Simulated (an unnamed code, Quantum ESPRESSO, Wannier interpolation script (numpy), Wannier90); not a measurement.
# MgTl: spin Hall conductivity from Wannier functions

Wanted: a Wannier model of MgTl with spin–orbit coupling and its spin Hall conductivity.

Calculated with the unnamed code; PBE, plane waves, spinors with spin–orbit coupling; Wannier interpolation.

The database entry behind the starting cell differs from later determinations by our own check (0.1 to 0.3 % short, probably kX units), so it need not match the best structure at ambient conditions.

## 1. Set-up

Symmetry: Pm-3m, No. 221, cubic system. Conventional cell: a = 3.628 Å, b = 3.628 Å, c = 3.628 Å, α = 90.00°, β = 90.00°, γ = 90.00°. Nearest to Mg lie 8 Tl at 3.14 Å. Tl has 8 Mg at 3.14 Å nearest. Farther neighbours are not listed.

The cell is taken from the Crystallography Open Database. 

## 2. Self-consistent run

Without spin–orbit coupling the spin Hall conductivity of a non-magnetic crystal vanishes, so the run uses two-component states. It also sets the energy scale for the windows of the Wannier step. A path through the zone is solved too, as a test for the model.

input.yaml reads:

```yaml
crystal:
  lattice:
    - [3.628, 0.0, 0.0]
    - [0.0, 3.628, 0.0]
    - [0.0, 0.0, 3.628]
  atoms:
    - { symbol: Mg, position: [0.0, 0.0, 0.0] }
    - { symbol: Tl, position: [0.5, 0.5, 0.5] }
kpoints:
  mp_grid: { grid: [6, 6, 6] }
  band_path:
    path:
      - [0.0, 0.0, 0.0]
      - [0.0, 0.5, 0.0]
      - [0.5, 0.5, 0.0]
      - [0.0, 0.0, 0.0]
      - [0.5, 0.5, 0.5]
      - [0.0, 0.5, 0.0]
    npoints: 15
scf:
  occupations: { method: fermi_dirac, width: 0.05 }
  n_extra_bands: 13
  max_iter: 120
hamiltonian:
  xc: pbe
  pseudopotentials: { kind: nc_fr }
magnetization:
  noncollinear: true
  spin_orbit: true
basis:
  ecutwfc: 910.0
output:
  write_bands: true
  eigenvalues: true
checkpoint:
  write: ck
```

On the command line:

```bash
$ dft run input.yaml --threads 2 --pin off --max-ram 6144MiB --backend cpu --events-out ev --progress --plain --runs-dir out
```

Numbers of over 12 decimals in the logs are rounded to 6 here.

What it wrote:

```text
Warning: basis.ecutwfc = 910 eV is below the records' recommended 1142.878222 eV, and the density's cutoff is lower with it unless basis.ecutrho_ratio is high enough to keep the records' density cutoff: compare with a run at a higher cutoff
scf.n_extra_bands = 13 over 23 filled bands (N_el = 23.0): the run solves 36 bands
Engine: dft, aarch64-unknown-linux-gnu
Pseudopotentials: kind: nc_fr
Pseudopotential: Mg, nc_fr, valence charge 10, recommended cutoff 1142.878222 eV (normal), Mg.nc_fr.paw (PseudoDojo's, or run here from an input of PseudoDojo's: the run reads no file of this project's for it)
Pseudopotential: Tl, nc_fr, valence charge 13, recommended cutoff 843.552974 eV (normal), Tl.nc_fr.paw (PseudoDojo's, or run here from an input of PseudoDojo's: the run reads no file of this project's for it)
Functional definition: PBE
  parameter kappa = 0.804
  parameter beta = 0.066725
  exchange = pbe_x(kappa = kappa, mu = beta*pi^2/3)
  correlation = pbe_c(beta = beta)
non-collinear run that drives no moment, with spin-orbit: no starting moment large enough to seed its density (crystal.atoms[].spin), no starting occupations that ask for one, no magnetisation constraint and no magnetic field, so the semilocal B_xc is pinned to zero
Crystal: 2 atoms, lattice volume = 47.753 Å³
Basis set: ecut = 910 eV, 2945 PW (Γ)
Bands: 36, of which v1, the nominal top of the filled ones, is band 23 counted from 1 (22 counted from 0)
Symmetry: 48 space group operations + 48 with time reversal
Magnetic group: BNS 221.93 (UNI 1595), of the structure as read, at distance tolerance 3.6e-5 Å
k-points: 20 of 216
Projection manifold: j_resolved (fully-relativistic pseudo-atomic orbitals)
Non-local potential: Mg, projectors of the file, l = 0: 2, l = 1: 4
Non-local potential: Tl, projectors of the file, l = 0: 2, l = 1: 4, l = 2: 4
Initial density: superposition of atomic densities (chi_scale 0.1, normalization cell, long waves kept (reshape's long-wave potential 0.00 eV rms))
Initial wavefunctions: pseudopotential atomic-orbital guess
Functional: x = pbe(κ = 0.804, μ = 0.219515), c = pbe(β = 0.066725)
SCF iter   1: F=—  HF=-3267.061953 eV  |F-HF|=—  |Δ(HF+E_count)|=         —  Δρ=2.66e-2  dr2=3.15e-1  dr2_m=0.00e0 (ungated)  ethr=3.10e-3  |M|=0.00e0 ∫|m|=0.00e0 μB  |m|>n=0.0e0 m-floor=0.0e0 τ_xc=0.0e0  β_m=0.30  ⟨swp⟩=8.6  Hψ=2117  notcnv=0  defer=20
preconditioner: auto → none  [insulator: Δε(μ)=0.166 eV  Ē_g=14.782 eV  σ=0.050 eV  W_gap=0.64  n_scr=6 (ndim 8)  ℏωp=20.8 eV  f_vac=0.000  D(μ)=0.72/eV (n_scr^D=0)  ε∞_Penn≈3.0]
SCF iter   2: F=—  HF=-3266.975437 eV  |F-HF|=—  |Δ(HF+E_count)|=   8.65e-2  Δρ=1.43e-2  dr2=7.89e-2  dr2_m=0.00e0 (ungated)  ethr=1.37e-3  |M|=0.00e0 ∫|m|=0.00e0 μB  |m|>n=0.0e0 m-floor=0.0e0 τ_xc=0.0e0  β_m=0.44  ⟨swp⟩=3.0  Hψ=616  notcnv=0  defer=78
SCF iter   3: F=—  HF=-3266.959870 eV  |F-HF|=—  |Δ(HF+E_count)|=   1.56e-2  Δρ=4.39e-3  dr2=4.76e-3  dr2_m=0.00e0 (ungated)  ethr=3.43e-4  |M|=0.00e0 ∫|m|=0.00e0 μB  |m|>n=0.0e0 m-floor=0.0e0 τ_xc=0.0e0  β_m=0.62  ⟨swp⟩=2.0  Hψ=544  notcnv=0  defer=96
SCF iter   4: F=—  HF=-3266.960181 eV  |F-HF|=—  |Δ(HF+E_count)|=   3.11e-4  Δρ=4.63e-4  dr2=1.50e-4  dr2_m=0.00e0 (ungated)  ethr=2.07e-5  |M|=0.00e0 ∫|m|=0.00e0 μB  |m|>n=0.0e0 m-floor=0.0e0 τ_xc=0.0e0  β_m=0.81  ⟨swp⟩=1.7  Hψ=397  notcnv=0  defer=96
SCF iter   5: F=—  HF=-3266.960148 eV  |F-HF|=—  |Δ(HF+E_count)|=   3.30e-5  Δρ=1.16e-4  dr2=1.17e-5  dr2_m=0.00e0 (ungated)  ethr=6.52e-7  |M|=0.00e0 ∫|m|=0.00e0 μB  |m|>n=0.0e0 m-floor=0.0e0 τ_xc=0.0e0  β_m=0.73  ⟨swp⟩=2.0  Hψ=464  notcnv=0  defer=96
SCF iter   6: F=—  HF=-3266.960202 eV  |F-HF|=—  |Δ(HF+E_count)|=   5.43e-5  Δρ=1.86e-5  dr2=2.41e-7  dr2_m=0.00e0 (ungated)  ethr=5.08e-8  |M|=0.00e0 ∫|m|=0.00e0 μB  |m|>n=0.0e0 m-floor=0.0e0 τ_xc=0.0e0  β_m=0.78  ⟨swp⟩=2.2  Hψ=466  notcnv=0  defer=96
SCF iter   7: F=-3266.960202 eV  HF=-3266.960202 eV  |F-HF|=8.32e-10  |Δ(HF+E_count)|=   6.83e-8  Δρ=2.27e-6  dr2=2.10e-9  dr2_m=0.00e0 (ungated)  ethr=4.35e-10  |M|=0.00e0 ∫|m|=0.00e0 μB  |m|>n=0.0e0 m-floor=0.0e0 τ_xc=0.0e0  ⟨swp⟩=11.8  Hψ=1658  notcnv=0
SCF 1 converged in 7 iterations: F = -3266.960202 eV  dr2 = 2.10e-9
NSCF: frozen V_eff on 76 k-points
SCF converged after 7 iterations
Magnetization: |M| = 0.0000 μB,  M = (+0.0000, +0.0000, +0.0000) μB
Absolute magnetization: 0.0000 μB (∫|m|)
  site 0: m = (+0.0000, +0.0000, +0.0000) μB, |m| = 0.0000 μB  (R = 1.30 Å)
  site 1: m = (+0.0000, +0.0000, +0.0000) μB, |m| = 0.0000 μB  (R = 1.30 Å)
Free energy (F): -3266.960202 eV
Harris-Foulkes:  -3266.960202 eV  (|F-HF|=8.32e-10)
Internal energy: -3266.953567 eV  (E = F + TS)
E sigma→0 (E₀):  -3266.956885 eV
Entropy (-TS):   -0.006635 eV (-3.317 meV/atom)
Fermi energy:    9.545414 eV
--- Per-component energies (eV) ---
  E_band       = -329.136030
  E_kinetic    = 1770.076290
  E_local      = -2438.199610  (includes V_loc(G=0)·N_el)
  E_nonlocal   = -772.027331
  E_hartree    = 836.746002
  E_xc         = -735.122887
  E_vxc        = -562.477232  (∫ρ·V_xc dr)
  E_ewald      = -1928.426032
  E_smearing   = -0.006635  (= −TS)
  E_closure    = -0.000000  (closes the sum)
  Σ components = -3266.960202   (vs F -3266.960202, Δ=0.00e0)
--- Band table (eV; the first three rows and the last of 20) ---
  k-point 0: bands = [... 19 lower, 0.0188, 11.1701, 11.1701, 12.3947, 12.3947, 12.3947, 12.3947, 13.0821, ... 9 higher]
  k-point 1: bands = [... 19 lower, 0.3477, 9.1749, 9.1749, 11.9488, 11.9488, 12.7720, 12.7720, 13.9621, ... 9 higher]
  k-point 2: bands = [... 19 lower, 1.3217, 6.2873, 6.2873, 12.8165, 12.8165, 13.8116, 13.8116, 14.7771, ... 9 higher]
  k-point 19: bands = [... 19 lower, 6.0519, 8.4274, 8.4274, 9.7322, 9.7322, 9.7322, 9.7322, 11.6383, ... 9 higher]
```

Elapsed: 18 s, on 2 threads of Arm Neoverse V2, shared host; peak memory 0.59 GiB.

In the SCF lines HF is the Harris–Foulkes energy and dr2 the Hartree energy of the density residual, in eV; the loop may stop once dr2 is under the threshold and the program's other checks hold. Hψ counts applications of the Hamiltonian.

This step gave:

- Fermi energy: 9.545 eV

The run, held to time reversal, converged; its Fermi energy lies at 9.55 eV on this program's zero.

The cutoff lies under the one recommended for these potentials, to save time; total energies need not be converged at it.

## 3. Overlaps and projections

The dense sums are done on a tight-binding model made from this coarse mesh. The frozen window covers the Fermi energy, where the model has to be best; the outer window reaches high to give the trial orbitals states to project on.

Trial orbitals: Mg 3s, Mg 3p, Tl 6s and Tl 6p (16 spinor functions). The windows are counted from the Fermi energy of the run before: outer to 30.0 eV above it, frozen to 1.9 eV.

input.yaml, the sections that differ from step 2:

```yaml
kpoints:
  mp_grid: { grid: [6, 6, 6] }
checkpoint:
  read: ck
  post_process_only: true
output:
  wannier:
    kmesh: [4, 4, 4]
    projections:
      - { species: Mg, l: s, shell: 3 }
      - { species: Mg, l: p, shell: 3 }
      - { species: Tl, l: s, shell: 6 }
      - { species: Tl, l: p, shell: 6 }
    seedname: w
    disentanglement: { window: [-0.13, 39.55], frozen_window: [-0.13, 11.45] }
# crystal, scf, hamiltonian, magnetization, basis: as in step 2
```

What it wrote:

```text
[...]
Mg: the file doesn't list 3p, so it is added from the neutral free atom
[...]
Crystal: 2 atoms, lattice volume = 47.753 Å³
Basis set: ecut = 910 eV, 2945 PW (Γ)
Bands: 36, of which v1, the nominal top of the filled ones, is band 23 counted from 1 (22 counted from 0)
Symmetry: 48 space group operations + 48 with time reversal
[...]
k-points: 20 of 216
Projection manifold: j_resolved (fully-relativistic pseudo-atomic orbitals)
[...]
Stability of the state it starts from, as read at its close in the noncollinear treatment: not read negative (Ritz values of 1 − χ₀K, real part plus size of imaginary part, from 0.86 to 1.1, by its mixing steps under the symmetry group of the SCF that read it)
[...]
NSCF: frozen V_eff on 20 k-points
SCF 1: post-processed at a frozen density
[...]
WARN: eigensolver did not converge (k=0): 2 band(s) unlocked after 20 sweeps at ethr=1.64e-12 eV (storage-precision floor; scheduled 1.00e-12 eV) (lowest unlocked band 34, counted from 0; max residual 1.03e-2 eV among the unlocked bands, 1.03e-2 eV over every band; other slots of this pass that fall short are told together in one closing line; warning suppressed until the next SCF loop or pass starts)
WARN: eigensolver did not converge in 7 slots of this pass, the one above among them; of largest residual over every band (k=10): 2 band(s) unlocked (lowest unlocked band 34, counted from 0; max residual 3.75e-2 eV among the unlocked bands, 3.75e-2 eV over every band); of lowest unlocked band (k=0): band 34
the Wannier pass solved 12 of the 64 points of its mesh, and has the states at the others by symmetry: states obtained by the crystal's operations at points that were solved too leave a residual of 4.64e-13 eV (read by the count's bands and the next), within 5.56e-6 eV
[...]
post-processed at a frozen density (a non-self-consistent diagonalisation pass)
Frozen density: held to its close (this run's Kohn–Sham map moves it by 0.901 times the closing residual that it is held to, a close tighter than 2.5e-8 e/Å³ being held as that figure; up to 4 times is held)
Magnetization: |M| = 0.0000 μB,  M = (+0.0000, +0.0000, +0.0000) μB
Absolute magnetization: 0.0000 μB (∫|m|)
  site 0: m = (+0.0000, +0.0000, +0.0000) μB, |m| = 0.0000 μB  (R = 1.30 Å)
  site 1: m = (+0.0000, +0.0000, +0.0000) μB, |m| = 0.0000 μB  (R = 1.30 Å)
Free energy (F): -3266.960202 eV
[...]
Internal energy: -3266.953567 eV  (E = F + TS)
E sigma→0 (E₀):  -3266.956885 eV
Entropy (-TS):   -0.006635 eV (-3.317 meV/atom)
Fermi energy:    9.545414 eV
[...]
--- Band table (eV; the first three rows and the last of 20) ---
  k-point 0: bands = [... 19 lower, 0.0188, 11.1701, 11.1701, 12.3947, 12.3947, 12.3947, 12.3947, 13.0821, ... 9 higher]
  k-point 1: bands = [... 19 lower, 0.3477, 9.1749, 9.1749, 11.9488, 11.9488, 12.7720, 12.7720, 13.9621, ... 9 higher]
  k-point 2: bands = [... 19 lower, 1.3217, 6.2873, 6.2873, 12.8165, 12.8165, 13.8116, 13.8116, 14.7771, ... 9 higher]
  k-point 19: bands = [... 19 lower, 6.0519, 8.4274, 8.4274, 9.7322, 9.7322, 9.7322, 9.7322, 11.6383, ... 9 higher]
```

The job ended after 60 s (2 threads; peak memory 1 GiB; 2 min of CPU time).

The run warns that some states missed the solver's threshold; the test on the path below shows whether that reached the model.

The run wrote the overlaps, projections and energies for the next step.

## 4. Interpolation on dense meshes

Now the model is summed over the zone. Several meshes show the convergence; the finer ones use the symmetry of the state to skip equivalent points.

A script picks the subspace from the projections, lowers the spread by a short descent, and takes spin and orbital operators from the orthonormalised projections. Pairs of states closer than 0.02 eV are damped in the spin and orbital sums (the key broadening serves the optics alone). Meshes are rounded to multiples of the Wannier mesh, and the results are averaged over the point group, which imposes its zeros and equalities. The tops of the windows are set anew from the energies on the Wannier mesh. 

berry.in reads:

```
seed = w
model = projections
fermi_energy = 9.54541
temperature = 300
threads = 2
electrons = 5
meshes = 28 28 28  56 56 56  88 88 88
reduce_mesh = true
outer_window = -0.13 38.12
frozen_window = -0.13 11.70
subspace_iterations = 15
spread_steps = 150
start = atomic
broadening = 0.1
bands_file = bands.tsv
path = 0 0 0  0 0.5 0  0.5 0.5 0  0 0 0  0.5 0.5 0.5  0 0.5 0
check_window = 1.5
```

On the command line:

```bash
$ python berry.py berry.in
```

What it wrote:

```text
Wannier interpolation of Berry-phase quantities

 bands 82, functions 16, k-points 64 (4 4 4), neighbours 6
 states in the outer window: 46 to 62; frozen: 4 to 12
 subspace: Omega_I = 21.4870 A^2 after 15 iterations; least singular value of the projections 2.06e-01; spread descent 15 steps; share on the trial orbitals 0.9791
 total spread 34.2823 A^2
   n      centre (A)                     spread (A^2)
   1    0.0000    0.0000    0.0000     2.1704
   2    0.0000    0.0000    0.0000     2.1704
   3    0.0000    0.0000    0.0000     2.0830
   4    0.0000    0.0000    0.0000     2.0830
   5    0.0000    0.0000    0.0000     2.0830
   6    0.0000    0.0000    0.0000     2.0830
[...]
sums are averaged over 96 operations of the point group (48 with time reversal)
 Fermi level of the model for 5 electrons at 300 K: 9.5939 eV (+48 meV from the typed one)

 bands on the path within 1.5 eV of the Fermi level: miss against the run's own, r.m.s. 166.1 meV, largest 545 meV (354 levels)
 model ready after 3 s

 anomalous Hall conductivity at the Fermi level (S/cm)
   mesh            T = 0: yz          zx          xy    |  T: yz          zx          xy       seconds   points summed
   28   28   28          0.0         0.0         0.0  |         0.0         0.0         0.0       3.9     21952
   56   56   56          0.0         0.0         0.0  |         0.0         0.0         0.0       1.4      7680
   88   88   88          0.0         0.0         0.0  |         0.0         0.0         0.0       4.2     23296
 mesh 28 28 28: spin Hall z:xy x:yz y:zx      14.2      14.2      14.2; orbital    1228.2    1228.2    1228.2; Nernst   0.000   0.000   0.000
 mesh 56 56 56: spin Hall z:xy x:yz y:zx      18.5      18.5      18.5; orbital    1292.3    1292.3    1292.3; Nernst   0.000   0.000   0.000
 mesh 88 88 88: spin Hall z:xy x:yz y:zx      14.7      14.7      14.7; orbital    1259.8    1259.8    1259.8; Nernst   0.000   0.000   0.000
 largest part removed by the averaging on the shifted mesh 28 28 28 (noise of model and mesh): ahc 0, shc 6, ohc 17

 at the Fermi level, T = 300 K: states below 4.998, density of states 0.608 /eV a cell
[...]
plasma energies xx yy zz (eV):    8.820    8.820    8.820
[...]
spin Hall conductivity ((hbar/e) S/cm); rows current, columns field
   x         0.0        0.0        0.0
             0.0        0.0       14.7
             0.0      -14.7        0.0
   y         0.0        0.0      -14.7
             0.0        0.0        0.0
            14.7        0.0        0.0
   z         0.0       14.7        0.0
           -14.7        0.0        0.0
             0.0        0.0        0.0
 orbital (atom-centred) Hall conductivity ((hbar/e) S/cm); rows current, columns field
   x         0.0        0.0        0.0
             0.0        0.0     1259.8
             0.0    -1259.8        0.0
   y         0.0        0.0    -1259.8
             0.0        0.0        0.0
          1259.8        0.0        0.0
   z         0.0     1259.8        0.0
         -1259.8        0.0        0.0
             0.0        0.0        0.0
[...]
done after 12 s
```

Elapsed: 13 s, on 2 threads; peak memory 0.25 GiB.

The model misses the run's bands near the Fermi energy by more than 50 meV r.m.s. or 400 meV, so its sums are not taken as properties.

Numbers from this step:

* least singular value of the projections: 0.2056
* miss along the path near the Fermi energy, r.m.s.: 0.1661 eV
* miss along the path near the Fermi energy, largest: 0.5450 eV

## 5. Results

```
Hall conductivities : none obtained
```

**Reading.** No Hall value is taken from this chain: the model missed its limits, as told above.

[Logs and program files are shortened in this print: banners, set-up blocks, solver, clock and traceback lines can be left out without a mark of their own.]

[Logs are printed without paths, hosts, clocks, repeated set-up lines and the standing remarks that a program may print on its own settings, such as how far it seeks lower states.]

[Hosts, paths, dates, database ids (printed as entryN), source tags and the programs' standing remarks are cut or masked in the printed files.]

[Where a cell is said to come from a database of computed structures, the database is the Materials Project.]

[Lattice constants of own cells that a recipe calls measured were typed without a cited source.]

[This study's Quantum ESPRESSO runs used version 7.5.]
